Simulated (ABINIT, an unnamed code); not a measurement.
**HfO2 (Fm-3m): elastic constants by linear response**

Wanted: the second derivatives of the energy of HfO2 (Fm-3m) by strain, field and displacement.

Program: ABINIT 10.8.3. Level of theory: DFT LDA, scalar-relativistic, plane waves, PseudoDojo norm-conserving pseudopotentials. Results are calculated unless marked as measured.

**1. Set-up**

It takes space group Fm-3m (No. 225, cubic). Conventional cell: a = 4.962 Å, b = 4.962 Å, c = 4.962 Å, α = 90.00°, β = 90.00°, γ = 90.00°. Nearest to Hf lie 8 O at 2.15 Å. Nearest to O lie 4 Hf at 2.15 Å. Farther neighbours and most contacts between anions are not listed.

**2. Relaxation**

The harmonic expansion needs vanishing forces, and a free crystal bears no stress, so cell and atoms are brought to rest. Stress is more sensitive to the basis than forces are: the last 3 Ha under the cutoff are smoothed with ecutsm.

The starting cell comes from a relaxation made beforehand in the unnamed code (LDA, PseudoDojo NC).

Contents of relax.abi:

```
# relaxation
ionmov 2
optcell 2
dilatmx 1.08
ntime 40
tolmxf 1.0d-05
tolvrs 1.0d-14
prtwf 0
prtden 0
chksymtnons 0

# basis, mesh and filling
ecut 44.0
ecutsm 3.0
ngkpt 8 8 8
nshiftk 1
shiftk 0.0 0.0 0.0
istwfk *1
occopt 1
nband 12
nstep 100
diemac 9.0
prtebands 0
prtgsr 0
useylm 1

# cell and atoms
acell 6.63043516 6.63043516 6.63043516
rprim 
    -0.7071067812 0.0 0.7071067812
    0.0 0.7071067812 0.7071067812
    -0.7071067812 0.7071067812 0.0
ntypat 2
znucl 72 8
natom 3
typat 1 2 2
xred 
    0.0 0.0 0.0
    0.75 0.75 0.75
    0.25 0.25 0.25
pp_dirpath "./pseudo"
pseudos "Hf.upf, O.upf"
```

Launch:

```console
$ OMP_NUM_THREADS=1 mpirun -n 4 abinit relax.abi > relax.log
```

Numbers of over 12 decimals in the logs are rounded to 6 here.

relax.abo, the main output file:

```text
[banners, grids, parts of the stress and lines that vanish by symmetry left out]
- input  file    -> relax.abi
- output file    -> relax.abo
- root for input  files -> relaxi
[...]
Symmetries : space group Fm -3 m (#225); Bravais cF (face-center cubic)
[...]
mpw =        3695          nfft =       91125          nkpt =          29
[...]
== DATASET  1 ==================================================================
[...]
cutoff_energies: {ecut:  44.0, pawecutdg:  -1.0, }
[...]
ETOT  1  -89.418573968011    -8.942E+01 3.648E-01 1.362E+03
 ETOT  2  -89.417983855413     5.901E-04 2.622E-02 1.717E+03
 ETOT  3  -89.701165899645    -2.832E-01 5.160E-03 6.529E+01
 ETOT  4  -89.710160726533    -8.995E-03 4.598E-04 5.755E-01
 ETOT  5  -89.710249761573    -8.904E-05 2.748E-05 8.618E-04
[...]
ETOT 13  -89.710250277745    -3.766E-12 5.928E-13 1.733E-14
 ETOT 14  -89.710250277743     1.279E-12 9.930E-14 3.033E-16
 At SCF step   14       vres2   =  3.03E-16 < tolvrs=  1.00E-14 =>converged.
[...]
sigma(1 1)= -9.79318113E-08  sigma(3 2)=  0.00000000E+00
  sigma(2 2)= -9.79318113E-08  sigma(3 1)=  0.00000000E+00
  sigma(3 3)= -9.79318113E-08  sigma(2 1)=  0.00000000E+00
[...]
convergence: {deltae:  1.279E-12, res2:  3.033E-16, residm:  9.930E-14, diffor: null, }
etotal    :  -8.97102503E+01
[...]
At Broyd/MD step   1, gradients are converged :
[...]
sigma(1 1)= -9.79318113E-08  sigma(3 2)=  0.00000000E+00
  sigma(2 2)= -9.79318113E-08  sigma(3 1)=  0.00000000E+00
  sigma(3 3)= -9.79318113E-08  sigma(2 1)=  0.00000000E+00
[...]
- sigma(1 1)= -2.88125336E-03  sigma(3 2)=  0.00000000E+00
- sigma(2 2)= -2.88125336E-03  sigma(3 1)=  0.00000000E+00
- sigma(3 3)= -2.88125336E-03  sigma(2 1)=  0.00000000E+00
[...]
fcart     -0.0000000000E+00 -0.0000000000E+00 -0.0000000000E+00
           strten     -9.7931811324E-08 -9.7931811317E-08 -9.7931811324E-08
================================================================================

[key lines of the parts left out:]
pressure_GPa:   2.8813E-03
Total energy (etotal) [Ha]= -8.97102502777435E+01
```

It took 42 s on 4 MPI ranks of Intel Xeon at 2.70GHz, shared host; 2.8 min of CPU time.

Little changed from the start: no atom moved by 0.005 Å and no cell edge by 0.1 %.

Read from the output:

```yaml
volume_per_atom: 10.18 Å³
pressure: 0.002881 GPa
```

**3. Self-consistent run for the response**

First-order wavefunctions inherit every error of the ground state, hence the very tight tolvrs. The mesh is shifted off Γ, since shifted meshes converge sums over the zone faster. ecutsm smooths the kinetic energy at the cutoff, which the strain response needs since the basis changes with the cell.

Contents of gs.abi:

```
# ground state
tolvrs 1.0d-16
prtden 1
prtwf 1

# basis, mesh and filling
ecut 44.0
ecutsm 3.0
ngkpt 6 6 6
nshiftk 4
shiftk 
    0.5 0.5 0.5
    0.5 0.0 0.0
    0.0 0.5 0.0
    0.0 0.0 0.5
istwfk *1
occopt 1
nband 12
nstep 100
diemac 9.0
prtebands 0
prtgsr 0
useylm 1

# cell and atoms
acell 6.63043516 6.63043516 6.63043516
rprim 
    -0.7071067812 0.0 0.7071067812
    0.0 0.7071067812 0.7071067812
    -0.7071067812 0.7071067812 0.0
ntypat 2
znucl 72 8
natom 3
typat 1 2 2
xred 
    0.0 0.0 0.0
    0.75 0.75 0.75
    0.25 0.25 0.25
pp_dirpath "./pseudo"
pseudos "Hf.upf, O.upf"
```

Launch:

```console
$ OMP_NUM_THREADS=1 mpirun -n 4 abinit gs.abi > gs.log
```

gs.abo, the main output file:

```text
[banners, grids, parts of the stress and lines that vanish by symmetry left out]
- input  file    -> gs.abi
- output file    -> gs.abo
- root for input  files -> gsi
[...]
Symmetries : space group Fm -3 m (#225); Bravais cF (face-center cubic)
[...]
mpw =        2884          nfft =       64000          nkpt =          28
[...]
== DATASET  1 ==================================================================
[...]
cutoff_energies: {ecut:  44.0, pawecutdg:  -1.0, }
[...]
ETOT  1  -89.398280346516    -8.940E+01 3.256E-01 9.824E+02
 ETOT  2  -89.396743436917     1.537E-03 4.928E-03 1.294E+03
 ETOT  3  -89.701539638554    -3.048E-01 5.279E-03 4.436E+01
 ETOT  4  -89.710208478295    -8.669E-03 1.568E-04 1.792E-01
 ETOT  5  -89.710250570195    -4.209E-05 1.662E-06 1.302E-04
[...]
ETOT 13  -89.710250857030     1.720E-12 1.874E-15 1.953E-14
 ETOT 14  -89.710250857031    -1.222E-12 8.880E-17 5.947E-17
 At SCF step   14       vres2   =  5.95E-17 < tolvrs=  1.00E-16 =>converged.
[...]
sigma(1 1)= -9.11018167E-08  sigma(3 2)=  0.00000000E+00
  sigma(2 2)= -9.11018167E-08  sigma(3 1)=  0.00000000E+00
  sigma(3 3)= -9.11018167E-08  sigma(2 1)=  0.00000000E+00
[...]
convergence: {deltae: -1.222E-12, res2:  5.947E-17, residm:  8.880E-17, diffor: null, }
etotal    :  -8.97102509E+01
[...]
sigma(1 1)= -9.11018167E-08  sigma(3 2)=  0.00000000E+00
  sigma(2 2)= -9.11018167E-08  sigma(3 1)=  0.00000000E+00
  sigma(3 3)= -9.11018167E-08  sigma(2 1)=  0.00000000E+00
[...]
- sigma(1 1)= -2.68030798E-03  sigma(3 2)=  0.00000000E+00
- sigma(2 2)= -2.68030799E-03  sigma(3 1)=  0.00000000E+00
- sigma(3 3)= -2.68030798E-03  sigma(2 1)=  0.00000000E+00
[...]
fcart     -0.0000000000E+00 -0.0000000000E+00 -0.0000000000E+00
           strten     -9.1101816712E-08 -9.1101816719E-08 -9.1101816712E-08
================================================================================

[key lines of the parts left out:]
pressure_GPa:   2.6803E-03
```

The job ended after 26 s (4 MPI ranks).

This step gave:

```
pressure : 0.002680 GPa
```

The cell stands at 0.0027 GPa, close enough for phonons.

**4. Empty bands**

Empty bands on the ground state's density check that the gap assumed so far is there in this cell.

Contents of gap.abi:

```
# empty bands on the ground state's density
iscf -2
getden_filepath "gso_DEN"
tolwfr 1.0d-12
nbdbuf 2
prtwf 0

# basis, mesh and filling
ecut 44.0
ecutsm 3.0
ngkpt 8 8 8
nshiftk 1
shiftk 0.0 0.0 0.0
istwfk *1
occopt 1
nband 16
nstep 100
diemac 9.0
prtebands 0
prtgsr 0
useylm 1

# cell and atoms
acell 6.63043516 6.63043516 6.63043516
rprim 
    -0.7071067812 0.0 0.7071067812
    0.0 0.7071067812 0.7071067812
    -0.7071067812 0.7071067812 0.0
ntypat 2
znucl 72 8
natom 3
typat 1 2 2
xred 
    0.0 0.0 0.0
    0.75 0.75 0.75
    0.25 0.25 0.25
pp_dirpath "./pseudo"
pseudos "Hf.upf, O.upf"
```

Launch:

```console
$ OMP_NUM_THREADS=1 mpirun -n 4 abinit gap.abi > gap.log
```

gap.abo, the main output file:

```text
[banners, grids, parts of the stress and lines that vanish by symmetry left out]
- input  file    -> gap.abi
- output file    -> gap.abo
- root for input  files -> gapi
[...]
Symmetries : space group Fm -3 m (#225); Bravais cF (face-center cubic)
[...]
mpw =        2892          nfft =       64000          nkpt =          29
[...]
== DATASET  1 ==================================================================
[...]
cutoff_energies: {ecut:  44.0, pawecutdg:  -1.0, }
[...]
-outvars: echo values of variables after computation
            acell      6.6304351600E+00  6.6304351600E+00  6.6304351600E+00 Bohr
================================================================================
```

Elapsed: 19 s, on 4 MPI ranks; 73 s of CPU time.

This step gave:

```yaml
gap_on_the_k_mesh: 3.797 eV
```

In this cell the gap on the mesh is 3.8 eV, direct, so fixed occupations hold.

**5. Zone-centre response**

The derivative of the wavefunctions by k comes first, since the response to a field is built on it; then the field and the displacements that symmetry doesn't supply are solved at q = 0. Strain perturbations add the elastic tensor; with an inversion centre the piezoelectric one vanishes.

It reads the wavefunctions written in step 3.

Contents of dfpt_gamma.abi:

```
ndtset 2

# common to the responses
getwfk_filepath "gso_WFK"
kptopt 2
nqpt 1
qpt 0.0 0.0 0.0
asr 0
chneut 0

# d/dk
rfelfd1 2
rfdir1 1 1 1
iscf1 -3
tolwfr1 1.0d-20

# displacements, field, strain
rfphon2 1
rfatpol2 1 3
rfdir2 1 1 1
rfelfd2 3
getddk2 1
rfstrs2 3
tolvrs2 1.0d-10
prtwf2 0

# basis, mesh and filling
ecut 44.0
ecutsm 3.0
ngkpt 6 6 6
nshiftk 4
shiftk 
    0.5 0.5 0.5
    0.5 0.0 0.0
    0.0 0.5 0.0
    0.0 0.0 0.5
istwfk *1
occopt 1
nband 12
nstep 100
diemac 9.0
prtebands 0
prtgsr 0
useylm 1

# cell and atoms
acell 6.63043516 6.63043516 6.63043516
rprim 
    -0.7071067812 0.0 0.7071067812
    0.0 0.7071067812 0.7071067812
    -0.7071067812 0.7071067812 0.0
ntypat 2
znucl 72 8
natom 3
typat 1 2 2
xred 
    0.0 0.0 0.0
    0.75 0.75 0.75
    0.25 0.25 0.25
pp_dirpath "./pseudo"
pseudos "Hf.upf, O.upf"
```

Launch:

```console
$ OMP_NUM_THREADS=1 mpirun -n 4 abinit dfpt_gamma.abi > dfpt_gamma.log
```

dfpt_gamma.abo, the main output file:

```text
[banners, grids, parts of the stress and lines that vanish by symmetry left out]
- input  file    -> dfpt_gamma.abi
- output file    -> dfpt_gamma.abo
- root for input  files -> dfpt_gammai
[...]
DATASET    1 : space group Fm -3 m (#225); Bravais cF (face-center cubic)
[...]
nfft =       64000          nkpt =         432
[...]
DATASET    2 : space group Fm -3 m (#225); Bravais cF (face-center cubic)
[...]
nfft =       64000          nkpt =         432
[...]
== DATASET  1 ==================================================================
[...]
cutoff_energies: {ecut:  44.0, pawecutdg:  -1.0, }
[...]
-  8.00000   6.00000  201201                  znucl, zion, pspdat
[...]
Perturbation : derivative vs k along direction   1
[...]
-ETOT  1  -33.834384639698     -3.383E+01 4.526E-01 0.000E+00
 ETOT  2  -33.982828452850     -1.484E-01 9.728E-03 0.000E+00
 ETOT  3  -33.985498366045     -2.670E-03 3.040E-04 0.000E+00
 ETOT  4  -33.985578677039     -8.031E-05 1.427E-05 0.000E+00
 ETOT  5  -33.985581690157     -3.013E-06 4.659E-07 0.000E+00
[...]
At SCF step   18   max residual=  9.99E-21 < tolwfr=  1.00E-20 =>converged.
[...]
Perturbation : derivative vs k along direction   2
[...]
-ETOT  1  -33.834384639277     -3.383E+01 4.526E-01 0.000E+00
[...]
At SCF step   18   max residual=  9.99E-21 < tolwfr=  1.00E-20 =>converged.
[...]
Perturbation : derivative vs k along direction   3
[...]
-ETOT  1  -33.834384638856     -3.383E+01 4.526E-01 0.000E+00
[...]
At SCF step   18   max residual=  9.99E-21 < tolwfr=  1.00E-20 =>converged.
[...]
1        1       1.0196143486   -0.0000000000
     1        2      -0.5098071743    0.0000000000
     1        3      -0.5098071743    0.0000000000
     2        1      -0.5098071743    0.0000000000
     2        2       1.0196143486   -0.0000000000
     2        3       0.5098071743   -0.0000000000
     3        1      -0.5098071743    0.0000000000
     3        2       0.5098071743   -0.0000000000
     3        3       1.0196143486   -0.0000000000
[...]
== DATASET  2 ==================================================================
[...]
cutoff_energies: {ecut:  44.0, pawecutdg:  -1.0, }
[...]
Perturbation : displacement of atom   1   along direction   1
[...]
-ETOT  1   4.333164     -1.549E+03 6.456E+00 1.446E+02
[...]
At SCF step    9       vres2   =  2.92E-11 < tolvrs=  1.00E-10 =>converged.
[...]
Perturbation : displacement of atom   2   along direction   1
[...]
-ETOT  1   10.734917463390     -2.670E+03 1.772E+00 6.375E+03
[...]
At SCF step   12       vres2   =  2.13E-11 < tolvrs=  1.00E-10 =>converged.
[...]
Perturbation : homogeneous electric field along direction   1
[...]
-ETOT  1  -91.386161543409     -9.139E+01 1.631E+00 5.759E+03
[...]
At SCF step   11       vres2   =  1.29E-11 < tolvrs=  1.00E-10 =>converged.
[...]
-ETOT  1   14.894056102676     -6.863E+01 1.733E+00 2.391E+04
[...]
At SCF step   11       vres2   =  1.22E-11 < tolvrs=  1.00E-10 =>converged.
[...]
-ETOT  1   14.893586677060     -6.863E+01 1.733E+00 2.391E+04
[...]
-ETOT  1   14.894254252492     -6.863E+01 1.733E+00 2.391E+04
[...]
-ETOT  1   3.824614     -4.466E+01 3.739E-01 1.395E+04
[...]
-ETOT  1   3.825305     -4.466E+01 3.739E-01 1.395E+04
[...]
At SCF step   10       vres2   =  1.11E-11 < tolvrs=  1.00E-10 =>converged.
[...]
-ETOT  1   3.824009     -4.467E+01 3.739E-01 1.395E+04
[...]
ETOT  9  0.829784     -3.226E-11 1.272E-11 1.748E-10
 ETOT 10  0.829784     -9.805E-13 1.203E-12 1.100E-11
 At SCF step   10       vres2   =  1.10E-11 < tolvrs=  1.00E-10 =>converged.
[...]
Dielectric tensor, in cartesian coordinates,
[...]
1    5   1    5         5.2258447740        -0.0000000000
   1    5   2    5        -0.0000000000        -0.0000000000
   1    5   3    5        -0.0000000000        -0.0000000000
   2    5   1    5        -0.0000000000        -0.0000000000
   2    5   2    5         5.2258447740        -0.0000000000
   2    5   3    5         0.0000000000        -0.0000000000
   3    5   1    5        -0.0000000000        -0.0000000000
   3    5   2    5         0.0000000000        -0.0000000000
   3    5   3    5         5.2258447740        -0.0000000000
  Effective charges, in cartesian coordinates,
[...]
1    1   1    5         5.5450751658         0.0000000000
   2    1   1    5         0.0000000000         0.0000000000
   3    1   1    5        -0.0000000000         0.0000000000
   1    2   1    5        -2.7722133174         0.0000000000
   2    2   1    5         0.0000000000         0.0000000000
[...]
Effective charges, in cartesian coordinates,
[...]
Rigid-atom elastic tensor , in cartesian coordinates,
[...]
Rigid-atom proper piezoelectric tensor, in cartesian coordinates,
[...]
2    5   2    7         0.0000000000         0.0000000000
   2    5   3    7         0.0000000000         0.0000000000
   3    5   1    6         0.0000000000         0.0000000000
   3    5   2    6         0.0000000000         0.0000000000
   3    5   3    6         0.0000000000         0.0000000000
   3    5   1    7         0.0000000000         0.0000000000
   3    5   2    7         0.0000000000         0.0000000000
   3    5   3    7         0.0000000000         0.0000000000
  Phonon wavevector (reduced coordinates) :  0.00000  0.00000  0.00000
 Phonon energies in Hartree :
[...]
Phonon frequencies in cm-1    :
-  2.122536E+00  2.122536E+00  2.122536E+00  2.587278E+02  2.587278E+02
-  2.587278E+02  6.114831E+02  6.114831E+02  6.114831E+02
  Phonon at Gamma, with non-analyticity in the
[...]
Phonon energies in Hartree :
[...]
Phonon frequencies in cm-1    :
-  2.122536E+00  2.122536E+00  2.123059E+00  2.587278E+02  2.587278E+02
-  6.114831E+02  6.114831E+02  6.114831E+02  6.451433E+02
  Phonon at Gamma, with non-analyticity in the
[...]
Phonon energies in Hartree :
[...]
Phonon frequencies in cm-1    :
-  2.122536E+00  2.122536E+00  2.123059E+00  2.587278E+02  2.587278E+02
-  6.114831E+02  6.114831E+02  6.114831E+02  6.451433E+02
  Phonon at Gamma, with non-analyticity in the
[...]
Phonon energies in Hartree :
[...]
Phonon frequencies in cm-1    :
-  2.122536E+00  2.122536E+00  2.123059E+00  2.587278E+02  2.587278E+02
-  6.114831E+02  6.114831E+02  6.114831E+02  6.451433E+02
[...]
fcart2     0.0000000000E+00  0.0000000000E+00  0.0000000000E+00
           strten2     0.0000000000E+00  0.0000000000E+00  0.0000000000E+00
================================================================================
```

Wall time 27 min (4 MPI ranks); 1.8 h of CPU time.

This step gave:

```yaml
miss_of_the_charge_sum_rule: 6.49e-4 e
largest_acoustic_frequency_at_the_zone_centre_before_the_sum_rule: 2.12 cm⁻¹
highest_optical_zone_centre_mode_no_lo_to_term: 611.5 cm⁻¹
lowest_optical_zone_centre_mode: 258.7 cm⁻¹
mean_high_frequency_dielectric_constant: 5.226
largest_born_charge_in_size_third_of_the_trace: 5.545 e
```

Born charge (rows field, columns displacement), before the sum rule (e), principal values of the symmetric part by kind of site:

```csv
atom,atoms with these values,low,middle,high,mean
Hf1,1,5.55,5.55,5.55,5.55
O2,2,-2.77,-2.77,-2.77,-2.77
```

In full for O2:

```
-2.77  0.00  0.00
 0.00 -2.77  0.00
 0.00  0.00 -2.77
```

High-frequency dielectric tensor:

```
5.23 0.00 0.00
0.00 5.23 0.00
0.00 0.00 5.23
```

The acoustic modes at Γ come out as far as 2.1 cm⁻¹ from zero, where they should vanish, a small numerical error; the Born charges miss their sum rule by 6.5e-4 e, which is good.

(Continued in part 2 of 3.)

[Host names and launcher messages were left out of these logs when they were recorded.]

[Logs are printed without paths, hosts, clocks, repeated set-up lines and the standing remarks that a program may print on its own settings, such as how far it seeks lower states.]

[Hosts, paths, dates, database ids (printed as entryN), source tags and the programs' standing remarks are cut or masked in the printed files.]
